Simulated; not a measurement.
# Spin-orbit splitting of the Pb 4f core level from the computed doublets of Bi and Tl

Photoemission from the 4f shell of lead gives two lines, one for each value of $j$. In lead halides and oxides the spectrum often holds a second such pair from metallic lead, and the pairs overlap. Sorting them out requires the separation of the two lines within a pair and the ratio of their areas. Both follow from spin-orbit coupling, and the separation can be carried over from the neighbouring elements bismuth and thallium.

## From the spin-orbit term to a fourth-power law

For an electron of potential energy $V(r)$ in a central field, with $\mathbf l$ and $\mathbf s$ in units of $\hbar$, the spin-orbit term in first order is

$$H_\mathrm{so}=\xi\,\mathbf l\cdot\mathbf s,\qquad \xi=\frac{\hbar^2}{2m^2c^2}\left\langle\frac1r\frac{dV}{dr}\right\rangle .$$

First order means that both levels share one radial function. The product $\mathbf l\cdot\mathbf s$ equals $l/2$ for $j=l+\tfrac12$ and $-(l+1)/2$ for $j=l-\tfrac12$, so the splitting is

$$\Delta=\xi\left(l+\tfrac12\right).$$

Weighted by the number of states $2j+1$, the two shifts cancel, and the centre of gravity stays in place.

The second approximation replaces the field inside the atom by that of a single point charge $Z^*=Z-\sigma$, which also fixes the orbital. The hydrogen-like average is then

$$\langle r^{-3}\rangle=\frac{Z^{*3}}{a_B^3\,n^3\,l(l+\tfrac12)(l+1)} .$$

With $dV/dr=Z^*e^2/4\pi\varepsilon_0r^2$ this gives

$$\Delta=K\,(Z-\sigma)^4,\qquad K=\frac{\alpha^2\,\mathrm{Ry}}{n^3\,l(l+1)} .$$

For constant $\sigma$, $\Delta^{1/4}$ is linear in $Z$. One known doublet fixes $\sigma$, and two show how it drifts, provided both were obtained in the same way. This $\sigma$ is smaller than the screening that fixes the binding energy, because spin-orbit coupling weighs the field close to the nucleus, where few electrons screen it. It should not be carried from one use to the other.

A hole reverses the order of the orbital energies: the line with $j=l+\tfrac12$ has the lower binding energy. It also has the larger area, in the ratio $(l+1):l$ of the numbers of states, provided the photon energy is well above threshold.

## Data for lead and its neighbours

The two input doublets are computed values. The calculations treat the valence electrons scalar-relativistically, without spin-orbit splitting; the doublets come from their relativistic treatment of the core, which uses a different form of the atomic equation for each of the two elements.

| quantity | symbol | value | unit | origin |
| --- | --- | --- | --- | --- |
| principal quantum number | $n$ | 4 | – | label of the shell |
| orbital quantum number | $l$ | 3 | – | label of the shell |
| atomic number of Pb | $Z$ | 82 | – | periodic table |
| atomic number of Bi | $Z_a$ | 83 | – | periodic table |
| 4f spin-orbit splitting of Bi from the relativistic core of a core-hole calculation on Bi₂Te₃ | $\Delta_a$ | 5.25 | eV | computed [1] |
| atomic number of Tl | $Z_b$ | 81 | – | periodic table |
| 4f spin-orbit splitting of Tl from the relativistic core of a core-hole calculation on Tl | $\Delta_b$ | 4.40 | eV | computed [2] |

[1] Computed: unnamed code, DFT, PBE, plane-wave PAW, own files, scalar-relativistic.

[2] Computed: unnamed code, DFT, PBE, plane-wave PAW, JTH files, scalar-relativistic.

Constants: $hc$ = 1239.8 eV nm; $e^2/4\pi\varepsilon_0$ = 14.4 eV Å; $\mathrm{Ry}$ = 13.606 eV.

## The screening constants

With $\hbar c=hc/2\pi$ and 10 Å to the nanometre, the fine-structure constant is

$$\alpha=\frac{e^2}{4\pi\varepsilon_0\hbar c}=\frac{14.4\ \text{eV Å}\times2\pi}{1239.8\ \text{eV nm}\times10\ \text{Å/nm}}=0.007298 .$$

The prefactor for the 4f shell follows:

$$K=\frac{0.007298^2\times13.606\ \text{eV}}{4^3\times3\times4}=9.436\times10^{-7}\ \text{eV}.$$

Solving the fourth-power law for $\sigma$ gives, for bismuth and thallium in turn,

$$\sigma_a=Z_a-\left(\frac{\Delta_a}{K}\right)^{1/4}=83-\left(\frac{5.25}{9.436\times10^{-7}}\right)^{1/4}=34.43,$$

$$\sigma_b=Z_b-\left(\frac{\Delta_b}{K}\right)^{1/4}=81-\left(\frac{4.40}{9.436\times10^{-7}}\right)^{1/4}=34.53 .$$

The fourth root is two square roots in succession. The constant comes out 0.10 smaller for bismuth than for thallium. This need not be a property of the elements: a change of about 0.04 eV in one of the doublets would remove the difference, and the two rest on different forms of the atomic equation. The table holds no element computed with both forms, so the part they play in the drift stays open.

## The splitting of lead

With the bismuth constant alone,

$$\Delta^{(1)}=9.436\times10^{-7}\ \text{eV}\times(82-34.43)^4=4.83\ \text{eV}.$$

Thallium is just as near to lead as bismuth, so this choice is arbitrary. Taking $\sigma$ as linear in $Z$ between the two removes it:

$$\sigma(Z)=\sigma_a+(\sigma_b-\sigma_a)\frac{Z-Z_a}{Z_b-Z_a}=34.43+0.10\times\frac{-1}{-2}=34.48,$$

$$\Delta^{(2)}=9.436\times10^{-7}\ \text{eV}\times(82-34.48)^4=4.81\ \text{eV}.$$

From the fourth power, $\delta\Delta/\Delta=-4\,\delta\sigma/Z^*$. An error of 0.1 in $\sigma$ therefore changes the splitting by a little under 1 %, or about 0.04 eV.

## The two lines about their centre

The spin-orbit constant is

$$\xi=\frac{\Delta^{(2)}}{l+\tfrac12}=\frac{4.81\ \text{eV}}{3.5}=1.37\ \text{eV}.$$

On the scale of binding energy, measured from the centre of gravity, the lines lie at

$$\delta_+=-\frac{\xi l}{2}=-\frac{1.37\ \text{eV}\times3}{2}=-2.06\ \text{eV}\qquad(4f_{7/2}),$$

$$\delta_-=+\frac{\xi(l+1)}{2}=\frac{1.37\ \text{eV}\times4}{2}=+2.74\ \text{eV}\qquad(4f_{5/2}).$$

Their distance differs from $\Delta^{(2)}$ by 0.01 eV because $\xi$ was rounded. The ratio of the areas is

$$\frac{I_+}{I_-}=\frac{l+1}{l}=\frac43=1.33 .$$

The stronger line lies closer to the centre, as the balance of weights demands.

## Interpolation error and input error

| quantity | by hand | reference | unit | hand value less reference |
| --- | --- | --- | --- | --- |
| splitting, two-element screening, against measurement (Pb 4f7/2 to 4f5/2 core-level splitting) | 4.81 | 4.9 (a) | eV | −0.090 (−1.8 %) |
| splitting, two-element screening, against measurement (Pb 4f5/2 - 4f7/2 core-level splitting) | 4.81 | 4.9 (b) | eV | −0.090 (−1.8 %) |
| splitting, one-element screening, against the same measurement | 4.83 | 4.9 (a) | eV | −0.070 (−1.4 %) |
| splitting, against the relativistic core of a calculation on KPbSeCl | 4.81 | 4.81 (c) | eV | 0 (+0.0 %) |

(a) Measured: "Designing of metallic nanocrystals embedded in non-stoichiometric perovskite nanomaterial and its surface-electronic characteristics" (2017, PubMed Central 5567205); XPS; sol-gel nanoparticles, about 25 nm, non-irradiated; difference of fitted peak positions in nanoparticles.

(b) Measured: "Characterization of highly crystalline lead iodide nanosheets prepared by room-temperature solution processing" (2017, arXiv:1710.03537); micro-XPS, 230 eV photons; flake on Pt; Core-level doublet splitting, not a band splitting; sample has Pb(II) and metallic lead components.

(c) Full calculation: unnamed code, DFT, PBE, plane-wave PAW, default files, scalar-relativistic.

The estimate agrees with the lead doublet computed for KPbSeCl to the last printed digit. The formula KPbSeCl stands here for a model built of PbSe and KCl layers, not for a single compound. The reference and the two inputs all come from PBE calculations with a relativistic core, but each treats the relativistic equation of the atom differently. The comparison therefore tests the interpolation in $Z$ and these differences together. Errors from the two may cancel, and the perfect match does not show that the drift of $\sigma$ is right. It is only a mild test of the hydrogen-like formula. Between neighbours one step away on either side, a straight line through the splittings themselves would differ from the fourth-power curve by roughly $6\Delta/Z^{*2}$, half the second derivative of the law, which is about 0.01 eV.

Against the two photoemission values the estimate is low by 0.09 eV. Rounding of the measured 4.9 eV can account for up to 0.05 eV of this, and fitted peak positions carry an error of their own. The lead calculation, which needs no interpolation, lies just as far below the measurements, so whatever part of the gap is real is already present in a directly computed doublet. The bismuth constant alone comes slightly closer to experiment, but this does not make it the better choice: the thallium constant alone, with equal right, would give a splitting below the interpolated one and so further from experiment.

A possible cause of that part, and only a conjecture here, is the self-interaction left in the PBE functional. It lets a 4f electron repel itself in part and so makes the orbital slightly too wide, which lowers $\langle r^{-3}\rangle$ and the splitting. An excess of less than 1 % in the radius would be enough for the whole 0.09 eV.

For lead the estimate can thus be trusted to about 0.1 eV, enough to find the partner of a given line; a close fit of overlapping pairs is better served by a measured separation. The value carries over between lead compounds because the doublet is set deep in the atom and lead normally has no open d or f shell. In elements with such a shell, exchange with the core hole reshapes the lines and the simple pair is lost. The linear drift of $\sigma$ should not be extended beyond the two reference elements: it may stem in part from their unlike treatment, and an error in it grows with the distance in $Z$.

Wall times in the study that this comes from, which may hold more runs than are used here (PBE), on shared hosts:

| run | formula | atoms | k-mesh | cutoff | hardware | wall time |
| --- | --- | --- | --- | --- | --- | --- |
| cell relaxation | KPbSeCl | 16 | 6×6×1 | 420 eV | 4 threads of Arm Neoverse V2 | 72 s |
| SCF and core-level binding energies | KPbSeCl | 64 | 4×4×1 | 420 eV | 4 threads of Arm Neoverse V2 | 30 min |
| SCF and core-level binding energies | Tl | 6 | 8×8×8 | 1800 eV | 4 threads of Arm Neoverse V1 | 5.6 min |
| SCF and core-level binding energies | Bi2Te3 | 15 | 4×4×4 | 640 eV | 4 threads of Arm Neoverse V2 | 6.1 min |

[Starting structures of one or more of these runs were taken from the Crystallography Open Database.]
